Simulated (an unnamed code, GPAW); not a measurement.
# What a zero-field muon signal says of the site in RbAlF4

Positive muons stop in RbAlF4. The zero-field polarisation below is simulated for a site relaxed by PBE, from the dipoles of the nearest spin-1/2 nuclei alone.

Zero field, powder, muon with the nuclei of the cluster table alone, static positions. Muon polarisation, P(t) against time:

| time (μs) | muon polarisation, P(t) |
| --- | --- |
| 0.0 | 1.000 |
| 0.5 | 0.567 |
| 1.0 | 0.147 |
| 1.5 | 0.463 |
| 2.0 | 0.660 |
| 2.5 | 0.345 |
| 3.0 | 0.269 |
| 3.5 | 0.420 |
| 4.0 | 0.229 |
| 4.5 | 0.119 |
| 5.0 | 0.473 |
| 5.5 | 0.550 |
| 6.0 | 0.129 |
| 6.5 | 0.0676 |
| 7.0 | 0.423 |
| 7.5 | 0.390 |
| 8.0 | 0.0704 |
| 8.5 | 0.0929 |
| 9.0 | 0.244 |
| 9.5 | 0.159 |
| 10.0 | 0.129 |
| 10.5 | 0.259 |
| 11.0 | 0.247 |
| 11.5 | 0.189 |
| 12.0 | 0.320 |
| 12.5 | 0.397 |
| 13.0 | 0.269 |
| 13.5 | 0.230 |
| 14.0 | 0.335 |
| 14.5 | 0.335 |
| 15.0 | 0.257 |

**Question.** Which nuclei are coupled to the muon, and how far away are they?

The cluster is ¹⁹F at 1.16 Å, ¹⁹F at 1.16 Å, ¹⁹F at 2.27 Å and ¹⁹F at 2.27 Å. The muon's nearest atoms: F 1.16 Å, F 1.16 Å, F 2.27 Å, F 2.27 Å. Other geometries may fit nearly as well.

Cost of the run (unnamed code, relaxation of atoms, PBE, Rb4Al4HF16, 25 atoms, charge +1, k-mesh 2×2×2, cutoff 420 eV): 80 s of wall time on 4 threads of Arm Neoverse V1, shared host.

[Hosts, paths, dates, database ids (printed as entryN), source tags and the programs' standing remarks are cut or masked in the printed files.]
